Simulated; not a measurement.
## Monolayer T-NiO2: surface electronic structure

Wanted: the bands by layer, the work function or ionisation potential, and valence spectra of monolayer T-NiO2.

Main program and level: unnamed code; DFT, PBEsol+U, plane-wave PAW, default files, scalar-relativistic.

### 1. Set-up

Symmetry: P6_3/mmc, No. 194, hexagonal system. Conventional cell: a = 2.912 Å, b = 2.912 Å, c = 10.555 Å, α = 90.00°, β = 90.00°, γ = 120.00°. Nearest to Ni lie 6 O at 1.93 Å. Nearest to O lie 3 Ni at 1.93 Å. Farther neighbours and most contacts between anions are not listed.

### 2. The crystal that the slab is cut from

The crystal itself, as given and without relaxation, is the reference for what the surface changes.

Contents of input.yaml:

```yaml
crystal:
  lattice:
    - [2.9121517351, 0.0, 0.0]
    - [-1.4560758676, 2.5219973823, 0.0]
    - [0.0, 0.0, 10.55527]
  atoms:
    - { symbol: Ni, position: [0.0, 0.0, 0.5], spin: 1.0 }
    - { symbol: Ni, position: [0.0, 0.0, 0.0], spin: 1.0 }
    - { symbol: O, position: [0.3333333333, 0.6666666667, 0.589079] }
    - { symbol: O, position: [0.3333333333, 0.6666666667, 0.910921] }
    - { symbol: O, position: [0.6666666667, 0.3333333333, 0.410921] }
    - { symbol: O, position: [0.6666666667, 0.3333333333, 0.089079] }
magnetization:
  spin_polarized: true
kpoints:
  mp_grid: { grid: [12, 12, 2] }
scf:
  occupations: { method: fermi_dirac, width: 0.05 }
  n_extra_bands: 4
hamiltonian:
  xc: pbesol
  pseudopotentials: { kind: paw }
  hubbard: [{ species: Ni, l: d, u_eff: 6.2 }]
output:
  forces: true
  stress: true
```

On the command line:

```
dft run input.yaml --threads 2 --pin off --max-ram 4096MiB --backend cpu --events-out ev --progress --plain --runs-dir out
```

Numbers of over 12 decimals in the logs are rounded to 6 here.

The log of the run:

```text
Warning: the band count 34 (scf.n_extra_bands) hosts the net moment |M| = 2.0000 μB (N_el = 60) but caps the reachable moment at 2·n_bands − N_el = 8.0000 μB, below the 38 bands that the automatic rule leaves for it — a moment growing past the seed, or the majority channel's smearing tail, pins there with fewer empty majority states than that count leaves; raise or omit scf.n_extra_bands unless the cap is intended
Ni: projections on atomic orbitals take those of the free atom [Ne] 3s2 3p6 3d8 4s2, of charge +0.00 (hamiltonian.pseudopotentials.projection_atoms); the dataset's partial waves leave at most 1.6e-6 of an orbital's norm unspanned inside its sphere
O: projections on atomic orbitals take those of the free atom [He] 2s2 2p4, of charge +0.00 (hamiltonian.pseudopotentials.projection_atoms); the dataset's partial waves leave at most 1.9e-8 of an orbital's norm unspanned inside its sphere
scf.n_extra_bands = 4 over 30 filled bands (N_el = 60.0): the run solves 34 bands
Engine: dft, aarch64-unknown-linux-gnu
Pseudopotentials: kind: paw
Pseudopotential: Ni, paw, valence charge 18, recommended cutoff 420 eV (normal), Ni.paw
Pseudopotential: O, paw, valence charge 6, recommended cutoff 420 eV (normal), O.paw
Functional definition: PBEsol
  exchange = pbesol_x
  correlation = pbesol_c
Crystal: 6 atoms, lattice volume = 77.523 Å³
Basis set: ecut = 420 eV, 1523 PW (Γ), exchange–correlation on 40×40×144 points (8 copies of the dense FFT grid, shifted against one another)
Bands: 34, of which v1, the nominal top of the filled ones, is band 30 counted from 1 (29 counted from 0)
Symmetry: 24 space group operations
Space group: P63/mmc (ITA 194), of the structure as read, at distance tolerance 4.3e-5 Å
Magnetic group: BNS 194.263 (UNI 1493), of the structure as read, at distance tolerance 4.3e-5 Å
k-points: 38 of 288
Non-local potential: Ni, projectors of the file, l = 0: 3, l = 1: 2, l = 2: 3, l = 3: 1
Non-local potential: O, projectors of the file, l = 0: 2, l = 1: 2, l = 2: 1
PAW form: soft (Blöchl's): semilocal exchange-correlation on the pseudo side does not see the compensation charge
PAW frozen core: Ni, regenerated for the run's functional, and the local potential with it (the file was generated under x = pbe(κ = 0.804, μ = 0.219515), c = pbe(β = 0.066725))
PAW frozen core: O, regenerated for the run's functional, and the local potential with it (the file was generated under x = pbe(κ = 0.804, μ = 0.219515), c = pbe(β = 0.066725))
PAW one-centre angular grid: Ni, 590 points (default); XC on 64 Gauss nodes
PAW one-centre angular grid: O, 110 points (default); XC on 64 Gauss nodes
Initial density: superposition of atomic densities (chi_scale 0.1, normalization cell, long waves kept (reshape's long-wave potential 0.29 eV rms))
Starting moments: Σ|m| = 2 μB on 2 of 6 sites
Initial wavefunctions: pseudopotential atomic-orbital guess
Functional: x = pbesol(κ = 0.804, μ = 0.123457), c = pbesol(β = 0.046)
SCF iter   1: F=—  HF=-13852.918676 eV  |F-HF|=—  |Δ(HF+E_count)|=         —  Δρ=2.54e-1 (↑1.40e-1 ↓2.54e-1)  dr2=1.01e2  dr2_m=2.90e0  M=0.196 μB ∫|m|=0.339 μB  β_m=0.30  ethr=3.10e-3  ⟨swp⟩=7.1  Hψ=10019  notcnv=0
preconditioner: auto → none  [metal: Δε(μ)=0.028 eV  Ē_g=8.124 eV  σ=0.050 eV  W_gap=0.14  n_scr=26 (ndim 8)  ℏωp=28.0 eV  f_vac=0.257  D(μ)=2.76/eV (n_scr^D=14)  sad-step TF]
SCF iter   2: F=—  HF=-13840.191179 eV  |F-HF|=—  |Δ(HF+E_count)|=    1.27e1  Δρ=8.93e-2 (↑8.93e-2 ↓5.89e-2)  dr2=4.62e0  dr2_m=7.88e-1  M=0.003 μB ∫|m|=1.120 μB  β_m=0.30  ethr=3.10e-3  ⟨swp⟩=3.9  Hψ=7272  notcnv=0
preconditioner: auto → Resta (q_TF=auto, 2.614 Å⁻¹)  ε∞=16.0  [insulator: Δε(μ)=0.390 eV  Ē_g=7.224 eV  σ=0.050 eV  W_gap=0.96  n_scr=26 (ndim 8)  ℏωp=28.0 eV  f_vac=0.244  D(μ)=0.07/eV (n_scr^D=0)  ε∞_Penn≈16.0]
spin=Collinear: Resta preconditioning applied to the charge; magnetization (m = ρ↑ − ρ↓) channel mixes plain (no charge-response kernel on spin).
SCF iter   3: F=—  HF=-13840.049318 eV  |F-HF|=—  |Δ(HF+E_count)|=   1.42e-1  Δρ=4.07e-2 (↑3.35e-2 ↓4.07e-2)  dr2=2.08e0  dr2_m=4.02e-1  M=0.000 μB ∫|m|=1.094 μB  β_m=0.30  ethr=3.10e-3  ⟨swp⟩=3.0  Hψ=5899  notcnv=0
SCF iter   4: F=—  HF=-13840.248377 eV  |F-HF|=—  |Δ(HF+E_count)|=   1.99e-1  Δρ=3.26e-2 (↑3.26e-2 ↓2.13e-2)  dr2=1.41e0  dr2_m=1.83e-1  M=0.000 μB ∫|m|=1.157 μB  β_m=0.30  ethr=3.10e-3  ⟨swp⟩=3.0  Hψ=5787  notcnv=0
SCF iter   5: F=—  HF=-13840.428370 eV  |F-HF|=—  |Δ(HF+E_count)|=   1.80e-1  Δρ=2.09e-2 (↑2.09e-2 ↓1.08e-2)  dr2=3.93e-1  dr2_m=9.14e-2  M=0.000 μB ∫|m|=1.167 μB  β_m=0.30  ethr=2.36e-3  ⟨swp⟩=2.6  Hψ=3929  notcnv=0
SCF iter   6: F=—  HF=-13840.574529 eV  |F-HF|=—  |Δ(HF+E_count)|=   1.46e-1  Δρ=9.81e-3 (↑9.81e-3 ↓8.54e-3)  dr2=6.65e-2  dr2_m=4.25e-2  M=0.000 μB ∫|m|=1.184 μB  β_m=1.00  ethr=6.54e-4  ⟨swp⟩=3.0  Hψ=4692  notcnv=0
SCF iter   7: F=—  HF=-13840.664677 eV  |F-HF|=—  |Δ(HF+E_count)|=   9.01e-2  Δρ=7.54e-3 (↑5.76e-3 ↓7.54e-3)  dr2=1.13e-1  dr2_m=8.00e-4  M=0.000 μB ∫|m|=1.229 μB  β_m=1.00  ethr=1.11e-4  ⟨swp⟩=2.6  Hψ=5158  notcnv=0
SCF iter   8: F=—  HF=-13840.723195 eV  |F-HF|=—  |Δ(HF+E_count)|=   5.85e-2  Δρ=6.98e-3 (↑6.98e-3 ↓5.66e-3)  dr2=9.27e-2  dr2_m=3.95e-4  M=0.000 μB ∫|m|=1.256 μB  β_m=1.00  ethr=1.11e-4  ⟨swp⟩=2.0  Hψ=4312  notcnv=0
SCF iter   9: F=—  HF=-13840.742312 eV  |F-HF|=—  |Δ(HF+E_count)|=   1.91e-2  Δρ=1.05e-3 (↑1.05e-3 ↓8.92e-4)  dr2=1.32e-3  dr2_m=2.75e-4  M=0.000 μB ∫|m|=1.280 μB  β_m=1.00  ethr=1.11e-4  ⟨swp⟩=1.5  Hψ=3226  notcnv=0
SCF iter  10: F=—  HF=-13840.758562 eV  |F-HF|=—  |Δ(HF+E_count)|=   1.62e-2  Δρ=1.70e-3 (↑7.03e-4 ↓1.70e-3)  dr2=2.19e-3  dr2_m=2.36e-4  M=0.000 μB ∫|m|=1.306 μB  β_m=1.00  ethr=2.20e-6  ⟨swp⟩=2.0  Hψ=4918  notcnv=0
[...]
spin-set hold released at iteration 17 (site moments' squared step at or under half its running peak, from the soft ceiling on): the magnetisation degrees of freedom join the quasi-Newton model from the next iteration; the mixer history was flushed
[...]
SCF iter  26: F=—  HF=-13840.806467 eV  |F-HF|=—  |Δ(HF+E_count)|=   7.52e-3  Δρ=1.15e-3 (↑1.15e-3 ↓8.30e-4)  dr2=9.30e-4  dr2_m=2.38e-4  M=0.000 μB ∫|m|=2.317 μB  β_m=0.04  ethr=8.19e-9  ⟨swp⟩=4.3  Hψ=8611  notcnv=0
SCF iter  27: F=—  HF=-13840.811351 eV  |F-HF|=—  |Δ(HF+E_count)|=   4.88e-3  Δρ=1.10e-3 (↑1.10e-3 ↓9.55e-4)  dr2=7.69e-4  dr2_m=1.68e-4  M=0.000 μB ∫|m|=2.594 μB  β_m=0.31  ethr=8.19e-9  ⟨swp⟩=4.0  Hψ=8626  notcnv=0
SCF iter  28: F=—  HF=-13840.791701 eV  |F-HF|=—  |Δ(HF+E_count)|=   1.97e-2  Δρ=4.59e-3 (↑3.96e-3 ↓4.59e-3)  dr2=1.21e-3  dr2_m=1.20e-2  M=0.000 μB ∫|m|=3.552 μB  β_m=0.26  ethr=8.19e-9  ⟨swp⟩=5.1  Hψ=10522  notcnv=0  recentre
SCF iter  29: F=—  HF=-13840.803553 eV  |F-HF|=—  |Δ(HF+E_count)|=   1.19e-2  Δρ=1.48e-3 (↑1.48e-3 ↓1.41e-3)  dr2=6.47e-5  dr2_m=1.45e-3  M=0.000 μB ∫|m|=2.191 μB  β_m=0.34  ethr=8.19e-9  ⟨swp⟩=5.5  Hψ=11358  notcnv=0
SCF iter  30: F=—  HF=-13840.814005 eV  |F-HF|=—  |Δ(HF+E_count)|=   1.05e-2  Δρ=1.75e-4 (↑1.43e-4 ↓1.75e-4)  dr2=3.70e-5  dr2_m=2.13e-6  M=0.000 μB ∫|m|=2.850 μB  β_m=0.79  ethr=8.19e-9  ⟨swp⟩=4.9  Hψ=9876  notcnv=0
SCF iter  31: F=—  HF=-13840.813852 eV  |F-HF|=—  |Δ(HF+E_count)|=   1.53e-4  Δρ=3.41e-4 (↑3.41e-4 ↓1.69e-4)  dr2=2.36e-5  dr2_m=4.40e-5  M=0.000 μB ∫|m|=2.922 μB  β_m=0.90  ethr=8.19e-9  ⟨swp⟩=3.1  Hψ=6614  notcnv=0
SCF iter  32: F=—  HF=-13840.813980 eV  |F-HF|=—  |Δ(HF+E_count)|=   1.28e-4  Δρ=2.81e-4 (↑8.85e-5 ↓2.81e-4)  dr2=6.73e-5  dr2_m=7.62e-6  M=0.000 μB ∫|m|=2.887 μB  β_m=0.64  ethr=8.19e-9  ⟨swp⟩=3.0  Hψ=5931  notcnv=0
SCF iter  33: F=—  HF=-13840.814004 eV  |F-HF|=—  |Δ(HF+E_count)|=   2.37e-5  Δρ=5.58e-5 (↑5.58e-5 ↓1.75e-5)  dr2=1.31e-6  dr2_m=7.71e-7  M=0.000 μB ∫|m|=2.845 μB  β_m=0.82  ethr=8.19e-9  ⟨swp⟩=3.0  Hψ=5988  notcnv=0
SCF iter  34: F=—  HF=-13840.814006 eV  |F-HF|=—  |Δ(HF+E_count)|=   2.76e-6  Δρ=1.61e-5 (↑1.61e-5 ↓5.32e-6)  dr2=2.01e-7  dr2_m=3.65e-8  M=0.000 μB ∫|m|=2.853 μB  β_m=0.91  ethr=2.18e-9  ⟨swp⟩=2.0  Hψ=4484  notcnv=0
SCF iter  35: F=-13840.814007 eV  HF=-13840.814007 eV  |F-HF|=9.43e-9  |Δ(HF+E_count)|=   1.55e-7  Δρ=4.00e-6 (↑4.00e-6 ↓1.44e-6)  dr2=1.90e-8  dr2_m=1.39e-9  M=0.000 μB ∫|m|=2.855 μB  ethr=1.67e-10  ⟨swp⟩=3.0  Hψ=11731  notcnv=0
SCF 1 converged in 35 iterations: F = -13840.814007 eV  dr2 = 1.90e-8
  greatest PAW one-centre occupation: 1.000 electrons in one spin orbital (limit 2), on the Ni atom at site 0 (counted from 0), in its partial waves of l = 1
SCF converged after 35 iterations
Magnetization: 0.0000 μB (30.0000 up, 30.0000 down)
Absolute magnetization: 2.8531 μB (∫|ρ↑−ρ↓|, with the PAW one-centre terms)
Spin contamination: 0.6133 ħ² per cell (⟨S²⟩ above its minimum at these occupations)
Per-site moments (μB) at R_I (Å): [(0.674278, 0.794633), (0.674278, 0.794633), (-0.314366, 0.794633), (-0.314366, 0.794633), (-0.314366, 0.794633), (-0.314366, 0.794633)]
Free energy (F): -13840.814007 eV
Harris-Foulkes:  -13840.814007 eV  (|F-HF|=9.43e-9)
Internal energy: -13840.813469 eV  (E = F + TS)
E sigma→0 (E₀):  -13840.813738 eV
Entropy (-TS):   -0.000538 eV (-0.090 meV/atom)
Fermi energy:    4.335943 eV
--- Per-component energies (eV) ---
  E_band       = -1194.611738
  E_kinetic    = 1236.730819
  E_local      = -14068.721493  (includes V_loc(G=0)·N_el)
  E_nonlocal   = 1453.920281
  E_hartree    = 5980.953457
  E_xc         = -453.225132
  E_vxc        = -583.005996  (∫ρ·V_xc dr)
  E_hubbard    = 5.544721  (on-site DFT+U / exact-exchange correction)
  E_vhub       = -39.754390  (the Hubbard potential's part of the band-sum identity)
  E_paw        = -3780.144932  (= ΣΔE_a)
  E_vpaw       = -1155.715373  (= ΣTr[D̂ρ^β])
  E_aug_tail   = 0.010020  (compensation charges beyond the density's cutoff)
  E_ewald      = -4216.416939
  E_core_change = 0.535729  (= ΣΔE_core)
  E_smearing   = -0.000538  (= −TS)
  E_closure    = -0.000000  (closes the sum)
  Σ components = -13840.814007   (vs F -13840.814007, Δ=0.00e0)
--- Forces (eV/Å), atoms counted from 1 ---
  atom   1  Ni     0.00000000    -0.00000000     0.00000000
  atom   2  Ni     0.00000000     0.00000000    -0.00000000
  atom   3  O     -0.00000000     0.00000000    -0.61694990
  atom   4  O     -0.00000000    -0.00000000     0.61694990
  atom   5  O      0.00000000    -0.00000000     0.61694990
  atom   6  O      0.00000000     0.00000000    -0.61694990
  max |Σ_I F_I| component: 1.11e-16 eV/Å
--- Stress (GPa, compression-positive) ---
      -13.440308      -0.000000      -0.000000
       -0.000000     -13.440308       0.000000
       -0.000000       0.000000      -4.766532
  P = ⅓ Tr σ = -10.5490 GPa (-105.490 kbar)
Occupation matrices written to <dir>
```

Elapsed: 24 s, on 2 threads of Arm Neoverse V1, shared host; peak memory 0.51 GiB.

Numbers from this step:

```yaml
free_energy: -13840.8140 eV
energy_at_zero_smearing: -13840.8137 eV
smearing_term_ts: 5.38e-4 eV
fermi_energy: 4.336 eV
gap_by_band_count: 0.3615 eV
absolute_magnetization: 2.853 μB
site_moments: 0.6743, 0.6743, -0.3144, -0.3144, -0.3144, -0.3144 μB
symmetry_operations: 24
pressure: -10.55 GPa
```

The cell carries a net spin moment of 0.00 μB and an absolute one of 2.85 μB, so the moments cancel. Forces of up to 0.62 eV/Å remain, so this geometry is not at rest at this level. At -10.5 GPa the cell is away from the equilibrium volume of this level: left free, it would shrink.

[end of part 1 of 4]

[Logs are printed without paths, hosts, clocks, repeated set-up lines and the standing remarks that a program may print on its own settings, such as how far it seeks lower states.]

[Hosts, paths, dates, database ids (printed as entryN), source tags and the programs' standing remarks are cut or masked in the printed files.]

[Maps of the electrostatic potential energy from the program leave out the sawtooth potential of an applied field or a dipole correction, so their vacuum need not be flat; work functions include it.]
